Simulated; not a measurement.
**EuCu2Sn2: parallel and opposed starts**

Aim: find out whether EuCu2Sn2 carries moments, and which collinear order costs least.

Program: an electronic-structure code. Level of theory: PBEsol with U = 6 eV on Eu f; plane-wave spin-polarised DFT, collinear, default PAW files, self-consistent single point. Results are calculated unless marked as measured.

**1. The starting structure**

The structure is monoclinic, space group C2/m (No. 12). Conventional cell: a = 11.174 Å, b = 4.290 Å, c = 4.757 Å, α = 90.00°, β = 108.69°, γ = 90.00°. Nearest to Eu lie 6 Cu at 3.17 to 3.35 Å and 4 Sn at 3.43 Å. Nearest to Cu lie 2 Cu at 2.58 Å and 4 Sn at 2.59 to 2.65 Å and 3 Eu at 3.17 to 3.35 Å. Nearest to Sn lie 4 Cu at 2.59 to 2.65 Å and 3 Sn at 3.00 to 3.47 Å and 2 Eu at 3.43 Å. Farther neighbours are not listed.

**2. Start 1: ferro +**

The first start has every moment pointing the same way.

input.yaml reads:

```yaml
crystal:
  lattice:
    - [5.5867565948, -2.14516121, 0.0]
    - [5.5867565948, 2.14516121, 0.0]
    - [-1.5245850543, 0.0, 4.5056535195]
  atoms:
    - { symbol: Eu, position: [0.0, 0.0, 0.0], spin: 7.0 }
    - { symbol: Cu, position: [0.25785662, 0.25785662, 0.85591815] }
    - { symbol: Cu, position: [0.74214338, 0.74214338, 0.14408185] }
    - { symbol: Sn, position: [0.64098074, 0.64098074, 0.57185733] }
    - { symbol: Sn, position: [0.35901926, 0.35901926, 0.42814267] }
magnetization:
  spin_polarized: true
kpoints:
  mp_grid: { grid: [8, 8, 8] }
hamiltonian:
  xc: pbesol
  hubbard:
    sites: [{ species: Eu, l: f, u_eff: 6.0 }]
    projectors: ortho-atomic
scf:
  occupations: { method: fermi_dirac, width: 0.1 }
checkpoint:
  write: ground.run
  compress: false
  write_wavefunctions: false
  write_every: 100000
output:
  write_density: true
  write_potential: true
  elf: true
  volumetric_format: npy
```

Launch:

```
$ dft run input.yaml --threads 4 --pin off --max-ram 8192MiB --backend cpu --events-out ev --progress --plain --runs-dir out
```

Numbers of over 12 decimals in the logs are rounded to 6 here.

The program printed:

```text
Engine: dft, x86_64-unknown-linux-gnu
Pseudopotentials: kind: paw
Pseudopotential: Eu, paw, valence charge 17, recommended cutoff 420 eV (normal), Eu.paw
Pseudopotential: Cu, paw, valence charge 19, recommended cutoff 420 eV (normal), Cu.paw
Pseudopotential: Sn, paw, valence charge 14, recommended cutoff 420 eV (normal), Sn.paw
Functional definition: PBEsol
  exchange = pbesol_x
  correlation = pbesol_c
Crystal: 5 atoms, lattice volume = 107.996 Å³
Basis set: ecut = 420 eV, 2101 PW (Γ)
Bands: 55, of which v1, the nominal top of the filled ones, is band 42 counted from 1 (41 counted from 0)
Symmetry: 4 space group operations
Space group: C2/m (ITA 12), of the structure as read, at distance tolerance 4.8e-5 Å
Magnetic group: BNS 12.58 (UNI 65), of the structure as read, at distance tolerance 4.8e-5 Å
k-points: 150 of 512
Non-local potential: Eu, projectors of the file, l = 0: 3, l = 1: 2, l = 2: 2, l = 3: 3
Non-local potential: Cu, projectors of the file, l = 0: 3, l = 1: 2, l = 2: 3, l = 3: 1
Non-local potential: Sn, projectors of the file, l = 0: 2, l = 1: 2, l = 2: 2, l = 3: 2
PAW form: soft (Blöchl's): semilocal exchange-correlation on the pseudo side does not see the compensation charge
PAW frozen core: Eu, regenerated for the run's functional, and the local potential with it (the file was generated under x = pbe(κ = 0.804, μ = 0.219515), c = pbe(β = 0.066725))
PAW frozen core: Cu, regenerated for the run's functional, and the local potential with it (the file was generated under x = pbe(κ = 0.804, μ = 0.219515), c = pbe(β = 0.066725))
PAW frozen core: Sn, regenerated for the run's functional, and the local potential with it (the file was generated under x = pbe(κ = 0.804, μ = 0.219515), c = pbe(β = 0.066725))
PAW one-centre angular grid: Eu, 590 points (default); XC on 64 Gauss nodes
PAW one-centre angular grid: Cu, 590 points (default); XC on 64 Gauss nodes
PAW one-centre angular grid: Sn, 590 points (default); XC on 64 Gauss nodes
Initial density: superposition of atomic densities (chi_scale 0.1, normalization cell, long waves kept (reshape's long-wave potential 0.00 eV rms))
Initial wavefunctions: pseudopotential atomic-orbital guess
Functional: x = pbesol(κ = 0.804, μ = 0.123457), c = pbesol(β = 0.046)
SCF iter   1: F=—  HF=-33744.598797 eV  |F-HF|=—  |Δ(HF+E_count)|=         —  Δρ=1.08e-1 (↑1.08e-1 ↓9.98e-2)  dr2=3.40e1  dr2_m=5.74e-1  M=7.017 μB ∫|m|=7.192 μB  β_m=0.30  ethr=3.10e-3  ⟨swp⟩=6.3  Hψ=62480  notcnv=0  defer=32
preconditioner: auto → Kerker (q_TF=auto, 2.611 Å⁻¹)  [metal: Δε(μ)=0.001 eV  Ē_g=14.016 eV  σ=0.100 eV  W_gap=0.00  n_scr=32 (ndim 8)  ℏωp=28.8 eV  f_vac=0.000  D(μ)=3.00/eV (n_scr^D=20)]
spin=Collinear: Kerker preconditioning applied to the charge; magnetization (m = ρ↑ − ρ↓) channel mixes plain (no charge-response kernel on spin).
SCF iter   2: F=—  HF=-33743.204363 eV  |F-HF|=—  |Δ(HF+E_count)|=    1.39e0  Δρ=4.04e-2 (↑4.04e-2 ↓3.34e-2)  dr2=2.79e0  dr2_m=2.46e-1  M=7.031 μB ∫|m|=7.119 μB  β_m=0.27  ethr=3.10e-3  ⟨swp⟩=3.2  Hψ=42735  notcnv=0
SCF iter   3: F=—  HF=-33742.616112 eV  |F-HF|=—  |Δ(HF+E_count)|=   5.88e-1  Δρ=2.18e-2 (↑2.18e-2 ↓1.53e-2)  dr2=9.54e-1  dr2_m=1.39e-1  M=7.034 μB ∫|m|=7.140 μB  β_m=0.42  ethr=3.10e-3  ⟨swp⟩=2.1  Hψ=27410  notcnv=0
SCF iter   4: F=—  HF=-33743.091813 eV  |F-HF|=—  |Δ(HF+E_count)|=   4.76e-1  Δρ=1.29e-2 (↑1.29e-2 ↓7.82e-3)  dr2=4.28e-1  dr2_m=2.65e-2  M=7.101 μB ∫|m|=7.195 μB  β_m=0.51  ethr=1.15e-3  ⟨swp⟩=2.6  Hψ=28375  notcnv=0
SCF iter   5: F=—  HF=-33743.184341 eV  |F-HF|=—  |Δ(HF+E_count)|=   9.25e-2  Δρ=3.91e-3 (↑3.91e-3 ↓3.80e-3)  dr2=5.41e-2  dr2_m=7.09e-4  M=7.116 μB ∫|m|=7.198 μB  β_m=0.61  ethr=5.15e-4  ⟨swp⟩=3.9  Hψ=40794  notcnv=0  defer=2
SCF iter   6: F=—  HF=-33743.181144 eV  |F-HF|=—  |Δ(HF+E_count)|=   3.20e-3  Δρ=3.02e-3 (↑3.02e-3 ↓2.89e-3)  dr2=3.07e-2  dr2_m=3.51e-4  M=7.104 μB ∫|m|=7.187 μB  β_m=0.81  ethr=6.51e-5  ⟨swp⟩=2.4  Hψ=22613  notcnv=0  defer=1
SCF iter   7: F=—  HF=-33743.183919 eV  |F-HF|=—  |Δ(HF+E_count)|=   2.77e-3  Δρ=9.56e-4 (↑9.56e-4 ↓7.10e-4)  dr2=3.26e-3  dr2_m=8.02e-5  M=7.096 μB ∫|m|=7.182 μB  β_m=0.79  ethr=3.70e-5  ⟨swp⟩=2.0  Hψ=20480  notcnv=0
SCF iter   8: F=—  HF=-33743.184016 eV  |F-HF|=—  |Δ(HF+E_count)|=   9.77e-5  Δρ=6.82e-4 (↑6.82e-4 ↓1.85e-4)  dr2=9.01e-4  dr2_m=9.71e-5  M=7.090 μB ∫|m|=7.179 μB  β_m=0.90  ethr=3.93e-6  ⟨swp⟩=2.0  Hψ=25526  notcnv=0
SCF iter   9: F=—  HF=-33743.184186 eV  |F-HF|=—  |Δ(HF+E_count)|=   1.70e-4  Δρ=1.75e-4 (↑1.71e-4 ↓1.75e-4)  dr2=1.29e-4  dr2_m=2.86e-7  M=7.090 μB ∫|m|=7.180 μB  β_m=0.95  ethr=1.09e-6  ⟨swp⟩=2.1  Hψ=29786  notcnv=0
Initial density: handed on by an earlier stage of this run
iter 1 solved again at ethr=1.57e-7 eV; its pass at ethr=1.20e-6 eV (dr2=1.31e-4 eV) is discarded
SCF iter   1: F=—  HF=-33743.184211 eV  |F-HF|=—  |Δ(HF+E_count)|=         —  Δρ=2.21e-4 (↑2.21e-4 ↓1.80e-4)  dr2=1.68e-4  dr2_m=5.07e-6  M=7.088 μB ∫|m|=7.180 μB  ethr=1.57e-7  ⟨swp⟩=1.7  Hψ=120752  notcnv=0
iteration 1: the SCF starts in the orbital order of the open f shells that the search before it chose, by its bands or by converging an SCF in each of two, with that order's moments; no other order was found more than 0.2 meV higher (one found slightly lower counts as degenerate)
preconditioner: auto → Kerker (q_TF=auto, 2.611 Å⁻¹)  [metal: Δε(μ)=0.001 eV  Ē_g=15.226 eV  σ=0.100 eV  W_gap=0.00  n_scr=32 (ndim 8)  ℏωp=28.8 eV  f_vac=0.000  D(μ)=2.17/eV (n_scr^D=10)]
spin=Collinear: Kerker preconditioning applied to the charge; magnetization (m = ρ↑ − ρ↓) channel mixes plain (no charge-response kernel on spin).
SCF iter   2: F=—  HF=-33743.184607 eV  |F-HF|=—  |Δ(HF+E_count)|=         —  Δρ=7.52e-4 (↑7.52e-4 ↓7.15e-4)  dr2=2.26e-3  dr2_m=7.44e-6  M=7.090 μB ∫|m|=7.182 μB  β_m=0.30  ethr=1.57e-7  ⟨swp⟩=2.6  Hψ=31648  notcnv=0
Mixer restart at iter 2: flushing history
SCF iter   3: F=—  HF=-33743.184299 eV  |F-HF|=—  |Δ(HF+E_count)|=   3.08e-4  Δρ=1.97e-4 (↑1.97e-4 ↓1.87e-4)  dr2=2.37e-4  dr2_m=2.99e-7  M=7.090 μB ∫|m|=7.181 μB  β_m=0.28  ethr=1.57e-7  ⟨swp⟩=2.0  Hψ=29107  notcnv=0
SCF iter   4: F=—  HF=-33743.184257 eV  |F-HF|=—  |Δ(HF+E_count)|=   4.17e-5  Δρ=1.02e-4 (↑1.02e-4 ↓9.33e-5)  dr2=2.08e-4  dr2_m=5.27e-8  M=7.089 μB ∫|m|=7.181 μB  β_m=0.44  ethr=1.57e-7  ⟨swp⟩=2.0  Hψ=20802  notcnv=0
SCF iter   5: F=—  HF=-33743.184222 eV  |F-HF|=—  |Δ(HF+E_count)|=   3.53e-5  Δρ=7.50e-5 (↑7.50e-5 ↓5.75e-5)  dr2=7.37e-5  dr2_m=3.28e-7  M=7.089 μB ∫|m|=7.181 μB  β_m=0.43  ethr=1.57e-7  ⟨swp⟩=1.1  Hψ=16546  notcnv=0
SCF iter   6: F=—  HF=-33743.184205 eV  |F-HF|=—  |Δ(HF+E_count)|=   1.72e-5  Δρ=4.30e-5 (↑4.25e-5 ↓4.30e-5)  dr2=1.08e-5  dr2_m=2.40e-8  M=7.089 μB ∫|m|=7.181 μB  β_m=0.66  ethr=8.88e-8  ⟨swp⟩=2.2  Hψ=21423  notcnv=0
SCF iter   7: F=—  HF=-33743.184203 eV  |F-HF|=—  |Δ(HF+E_count)|=   2.13e-6  Δρ=8.93e-6 (↑8.79e-6 ↓8.93e-6)  dr2=6.71e-7  dr2_m=1.06e-9  M=7.089 μB ∫|m|=7.180 μB  β_m=0.83  ethr=1.31e-8  ⟨swp⟩=2.0  Hψ=23299  notcnv=0
SCF iter   8: F=—  HF=-33743.184203 eV  |F-HF|=—  |Δ(HF+E_count)|=   4.27e-8  Δρ=7.68e-6 (↑7.68e-6 ↓7.45e-6)  dr2=2.03e-7  dr2_m=1.22e-10  M=7.089 μB ∫|m|=7.180 μB  β_m=0.92  ethr=8.08e-10  ⟨swp⟩=2.2  Hψ=24554  notcnv=0
SCF iter   9: F=-33743.184203 eV  HF=-33743.184203 eV  |F-HF|=2.88e-9  |Δ(HF+E_count)|=   2.16e-8  Δρ=1.62e-6 (↑1.62e-6 ↓1.53e-6)  dr2=9.52e-9  dr2_m=1.47e-10  M=7.089 μB ∫|m|=7.180 μB  ethr=1.20e-10  ⟨swp⟩=2.5  Hψ=46730  notcnv=0
SCF 1 converged in 9 iterations: F = -33743.184203 eV  dr2 = 9.52e-9
  greatest PAW one-centre occupation: 1.000 electrons in one spin orbital (limit 2), on the Eu atom at site 0 (counted from 0), in its partial waves of l = 0
SCF converged after 18 iterations (9 of them in the search for the orbital order of the open f shells)
Magnetization: 7.0889 μB (45.0444 up, 37.9556 down)
Absolute magnetization: 7.1823 μB (∫|ρ↑−ρ↓|, with the PAW one-centre terms)
Spin contamination: 0.0825 ħ² per cell (⟨S²⟩ above its minimum at these occupations)
Per-site moments (μB) at R_I (Å): [(6.914382, 1.306823), (-0.00460783, 1.064983), (-0.00460783, 1.064983), (-0.00702215, 1.068835), (-0.00702215, 1.068835)]
Free energy (F): -33743.184203 eV
Harris-Foulkes:  -33743.184203 eV  (|F-HF|=2.88e-9)
Internal energy: -33743.113250 eV  (E = F + TS)
E sigma→0 (E₀):  -33743.148726 eV
Entropy (-TS):   -0.070953 eV (-14.191 meV/atom)
Fermi energy:    12.405501 eV
--- Per-component energies (eV) ---
  E_band       = -987.600918
  E_kinetic    = 1327.742027
  E_local      = -14350.728119  (includes V_loc(G=0)·N_el)
  E_nonlocal   = 1207.442789
  E_hartree    = 6660.384469
  E_xc         = -1111.603159
  E_vxc        = -626.302843  (∫ρ·V_xc dr)
  E_hubbard    = 0.178773  (on-site DFT+U / exact-exchange correction)
  E_vhub       = -20.508672  (the Hubbard potential's part of the band-sum identity)
  E_paw        = -17679.156284  (= ΣΔE_a)
  E_vpaw       = -1846.006233  (= ΣTr[D̂ρ^β])
  E_aug_tail   = 0.000514  (compensation charges beyond the density's cutoff)
  E_ewald      = -9798.943175
  E_core_change = 1.568915  (= ΣΔE_core)
  E_smearing   = -0.070953  (= −TS)
  E_closure    = -0.000000  (closes the sum)
  Σ components = -33743.184203   (vs F -33743.184203, Δ=0.00e0)
--- Band table (eV; the first three rows and the last of 300) ---
  k-point 0 ↑: bands = [... 38 lower, 10.7225, 10.7351, 10.7802, 10.7863, 11.1296, 11.2857, 11.9384, 12.7956, ... 9 higher]
  k-point 1 ↑: bands = [... 38 lower, 10.7068, 10.7167, 10.7803, 10.7884, 10.8417, 11.5016, 12.0149, 13.4211, ... 9 higher]
  k-point 2 ↑: bands = [... 38 lower, 10.7028, 10.7153, 10.7802, 10.7805, 10.8756, 11.9293, 11.9762, 13.5550, ... 9 higher]
  k-point 149 ↓: bands = [... 38 lower, 13.8778, 13.9137, 15.8901, 15.9635, 16.4813, 16.6384, 17.3211, 18.0752, ... 9 higher]
Occupation matrices written to <dir>
```

The job ended after 51 s (4 threads of Intel Xeon Platinum 8559C (Emerald Rapids), shared host; peak memory 1.5 GiB).

Site moment by atom:

| atom | site moment (μB) |
| --- | --- |
| Eu1 | 6.91 |
| Cu2 | 0.00 |
| Cu3 | 0.00 |
| Sn4 | -0.01 |
| Sn5 | -0.01 |

The run ends ferromagnetic, with moments up to 6.91 μB.

Spin density in the ac plane of the conventional cell at fractional y = 0.000, with atoms of Eu and Cu and Sn within 0.2 Å of it.

Ten even steps from '0' (0 e/Å³) to '9' (15 e/Å³), each cell a mean:
```
6100000000000000000000000000016
1000000000000000000000000000001
0000000000000000000000000000000
0000000000000000000000000000000
0000000000000000000000000000000
0000000000000000000000000000000
0000000000000000000000000000000
0000000000000000000000000000000
0000000000000000000000000000000
0000000000000000000000000000000
0000000000000000000000000000000
3200000000000000000000000000001
9300000000000000000000000000016
```
Columns run along a (11.2 Å), rows up along c (4.8 Å), edges of the conventional cell, whose origin can differ from the input's. Atoms in or near the plane, at fractional coordinates: Eu at (0.00, 0.00), Cu at (0.26, 0.86), Cu at (0.74, 0.14), Sn at (0.64, 0.57), Sn at (0.36, 0.43).

Valence density in the ac plane of the conventional cell at fractional y = 0.000, with atoms of Eu and Cu and Sn within 0.2 Å of it. It is the smooth field of the valence electrons, not physical close to the nuclei.

Ten steps, logarithmic in the rise over the least value, from '0' (0 e/Å³) to '9' (52 e/Å³), each cell a mean:
```
6420002576200000000001110000246
4210014897200000000001000000234
1000014884100000000111100000112
0000012431000000001343100000000
0000001110111100013565200000000
0000000001244210024675200000000
0000000012565310024553100000000
0000000014675210012321000000000
0000000013553100001111122100000
1100000012221000000001465200000
3320000001100000000014897200012
5531000001000000000014895100024
7531000122100000000013542000146
```
Columns run along a (11.2 Å), rows up along c (4.8 Å), edges of the conventional cell, whose origin can differ from the input's. Atoms in or near the plane, at fractional coordinates: Eu at (0.00, 0.00), Cu at (0.26, 0.86), Cu at (0.74, 0.14), Sn at (0.64, 0.57), Sn at (0.36, 0.43).

ELF in the ac plane of the conventional cell at fractional y = 0.000, with atoms of Eu and Cu and Sn within 0.2 Å of it. It is the smooth field of the valence electrons, not physical close to the nuclei.

Values, 7 rows by 16 columns, each cell a mean:
```
0.62 0.36 0.18 0.32 0.56 0.22 0.29 0.21 0.14 0.29 0.30 0.25 0.26 0.14 0.43 0.65
0.31 0.14 0.21 0.32 0.39 0.27 0.50 0.45 0.31 0.34 0.29 0.31 0.29 0.09 0.19 0.47
0.08 0.23 0.24 0.20 0.27 0.34 0.33 0.41 0.39 0.21 0.04 0.21 0.23 0.12 0.08 0.06
0.11 0.18 0.20 0.23 0.28 0.09 0.10 0.34 0.39 0.19 0.10 0.29 0.26 0.23 0.22 0.14
0.08 0.07 0.08 0.21 0.26 0.09 0.20 0.36 0.44 0.41 0.38 0.27 0.20 0.21 0.24 0.09
0.62 0.39 0.08 0.27 0.33 0.33 0.36 0.28 0.35 0.48 0.28 0.41 0.48 0.20 0.16 0.37
0.46 0.58 0.14 0.23 0.22 0.24 0.28 0.15 0.14 0.26 0.20 0.39 0.32 0.19 0.30 0.62
```
Columns run along a (11.2 Å), rows up along c (4.8 Å), edges of the conventional cell, whose origin can differ from the input's. Atoms in or near the plane, at fractional coordinates: Eu at (0.00, 0.00), Cu at (0.26, 0.86), Cu at (0.74, 0.14), Sn at (0.64, 0.57), Sn at (0.36, 0.43).

**3. Run 2 (antiferro q=(0,1/2,1/2) +−)**

Wavevectors q are in fractions of the reciprocal vectors of the first cell as typed.

Now an order with opposed moments, at the same cutoff and smearing.

The cell is doubled to 10 atoms to hold this order.

input.yaml, the sections that differ from step 2:

```yaml
crystal:
  lattice:
    - [5.5867565948, -2.14516121, 0.0]
    - [11.1735131896, 4.29032242, 0.0]
    - [4.0621715405, 2.14516121, 4.5056535195]
  atoms:
    - { symbol: Eu, position: [0.0, 0.0, 0.0], spin: 7.0 }
    - { symbol: Eu, position: [0.0, 0.5, 0.0], spin: -7.0 }
    - { symbol: Cu, position: [0.25785662, 0.700969235, 0.85591815] }
    - { symbol: Cu, position: [0.25785662, 0.200969235, 0.85591815] }
    - { symbol: Cu, position: [0.74214338, 0.299030765, 0.14408185] }
    - { symbol: Cu, position: [0.74214338, 0.799030765, 0.14408185] }
    - { symbol: Sn, position: [0.64098074, 0.034561705, 0.57185733] }
    - { symbol: Sn, position: [0.64098074, 0.534561705, 0.57185733] }
    - { symbol: Sn, position: [0.35901926, 0.965438295, 0.42814267] }
    - { symbol: Sn, position: [0.35901926, 0.465438295, 0.42814267] }
kpoints:
  mp_grid: { grid: [8, 4, 8] }
# magnetization, hamiltonian, scf, checkpoint: as in step 2
# output: removed
```

The program printed:

```text
[...]
Crystal: 10 atoms, lattice volume = 215.992 Å³
Basis set: ecut = 420 eV, 4211 PW (Γ)
Bands: 108, of which v1, the nominal top of the filled ones, is band 83 counted from 1 (82 counted from 0)
Symmetry: 2 space group operations
[...]
k-points: 132 of 256
[...]
Starting magnetic order: antiferromagnet; a translation exchanges its spin sublattices: spin-degenerate at every k-point
[...]
SCF iter   1: F=—  HF=-67489.072447 eV  |F-HF|=—  |Δ(HF+E_count)|=         —  Δρ=1.04e-1 (↑1.04e-1 ↓1.04e-1)  dr2=6.80e1  dr2_m=1.14e0  M=0.000 μB ∫|m|=14.357 μB  β_m=0.30  ethr=3.10e-3  ⟨swp⟩=5.9  Hψ=106444  notcnv=0  defer=64
[...]
SCF iter  10: F=-67486.369788 eV  HF=-67486.369788 eV  |F-HF|=4.77e-9  |Δ(HF+E_count)|=   5.16e-8  Δρ=1.39e-6 (↑1.39e-6 ↓1.34e-6)  dr2=1.12e-8  dr2_m=6.07e-10  M=0.000 μB ∫|m|=14.329 μB  ethr=6.02e-11  ⟨swp⟩=2.0  Hψ=87653  notcnv=0
SCF 1 converged in 10 iterations: F = -67486.369788 eV  dr2 = 1.12e-8
[...]
SCF converged after 21 iterations (11 of them in the search for the orbital order of the open f shells)
Magnetization: 0.0000 μB (83.0000 up, 83.0000 down)
Absolute magnetization: 14.3427 μB (∫|ρ↑−ρ↓|, with the PAW one-centre terms)
[...]
Per-site moments (μB) at R_I (Å): [(6.915003, 1.306823), (-6.915003, 1.306823), (0.0023624, 1.064983), (-0.00236242, 1.064983), (0.0023624, 1.064983), (-0.00236242, 1.064983), (0.000974214, 1.068835), (-0.000974318, 1.068835), (0.000974214, 1.068835), (-0.000974318, 1.068835)]
Free energy (F): -67486.369788 eV
[...]
Internal energy: -67486.228661 eV  (E = F + TS)
E sigma→0 (E₀):  -67486.299224 eV
Entropy (-TS):   -0.141126 eV (-14.113 meV/atom)
Fermi energy:    12.405019 eV
[...]
Occupation matrices written to <dir>
```

Run time: 3.9 min. Hardware: 4 threads; peak memory 4.6 GiB.

Site moment by atom:

| atom | site moment (μB) |
| --- | --- |
| Eu1 | 6.92 |
| Eu2 | -6.92 |
| Cu3 | 0.00 |
| Cu4 | 0.00 |
| Cu5 | 0.00 |
| Cu6 | 0.00 |
| Sn7 | 0.00 |
| Sn8 | 0.00 |
| Sn9 | 0.00 |
| Sn10 | 0.00 |

The run ends antiferromagnetic, with moments up to 6.92 μB, 0.138 meV an atom below the first run in free energy.

**4. Run 3 (antiferro q=(1/2,1/2,1/2) +−)**

The density is converged from the given moments; the state reached depends on that start.

The cell is doubled to 10 atoms to hold this order.

This run holds the same structure in another cell (a 5.984 → 11.969 Å, b 11.969 → 11.174 Å, α 44.9 → 50.9°, β 62.0 → 44.9°, γ 42.0 → 21.0°).

input.yaml, the sections that differ from step 3:

```yaml
crystal:
  lattice:
    - [11.1735131896, -4.29032242, 0.0]
    - [11.1735131896, 0.0, 0.0]
    - [4.0621715405, -2.14516121, 4.5056535195]
  atoms:
    - { symbol: Eu, position: [0.0, 0.0, 0.0], spin: 7.0 }
    - { symbol: Eu, position: [0.5, 0.0, 0.0], spin: -7.0 }
    - { symbol: Cu, position: [0.572040925, 0.25785662, 0.85591815] }
    - { symbol: Cu, position: [0.072040925, 0.25785662, 0.85591815] }
    - { symbol: Cu, position: [0.927959075, 0.74214338, 0.14408185] }
    - { symbol: Cu, position: [0.427959075, 0.74214338, 0.14408185] }
    - { symbol: Sn, position: [0.714071335, 0.64098074, 0.57185733] }
    - { symbol: Sn, position: [0.214071335, 0.64098074, 0.57185733] }
    - { symbol: Sn, position: [0.785928665, 0.35901926, 0.42814267] }
    - { symbol: Sn, position: [0.285928665, 0.35901926, 0.42814267] }
kpoints:
  mp_grid: { grid: [4, 8, 8] }
# magnetization, hamiltonian, scf, checkpoint: as in step 3
```

The program printed:

```text
[...]
Free energy (F): -67486.367921 eV
[...]
Internal energy: -67486.226245 eV  (E = F + TS)
E sigma→0 (E₀):  -67486.297083 eV
Entropy (-TS):   -0.141676 eV (-14.168 meV/atom)
Fermi energy:    12.403646 eV
[...]
Occupation matrices written to <dir>
[key lines of the parts left out:]
SCF converged after 22 iterations (13 of them in the search for the orbital order of the open f shells)
Magnetization: -0.0000 μB (83.0000 up, 83.0000 down)
```

The job ended after 2.4 min (4 threads; peak memory 3 GiB).

Site moment by atom:

| atom | site moment (μB) |
| --- | --- |
| Eu1 | 6.91 |
| Eu2 | -6.91 |
| Cu3 | 0.00 |
| Cu4 | 0.00 |
| Cu5 | 0.00 |
| Cu6 | 0.00 |
| Sn7 | 0.00 |
| Sn8 | 0.00 |
| Sn9 | 0.00 |
| Sn10 | 0.00 |

The run ends antiferromagnetic, with moments up to 6.91 μB.

[end of part 1 of 2]

[Logs and program files are shortened in this print: banners, set-up blocks, solver, clock and traceback lines can be left out without a mark of their own.]

[Logs are printed without paths, hosts, clocks, repeated set-up lines and the standing remarks that a program may print on its own settings, such as how far it seeks lower states.]

[Hosts, paths, dates, database ids (printed as entryN), source tags and the programs' standing remarks are cut or masked in the printed files.]

[Where a cell is said to come from a database of computed structures, the database is the Materials Project.]
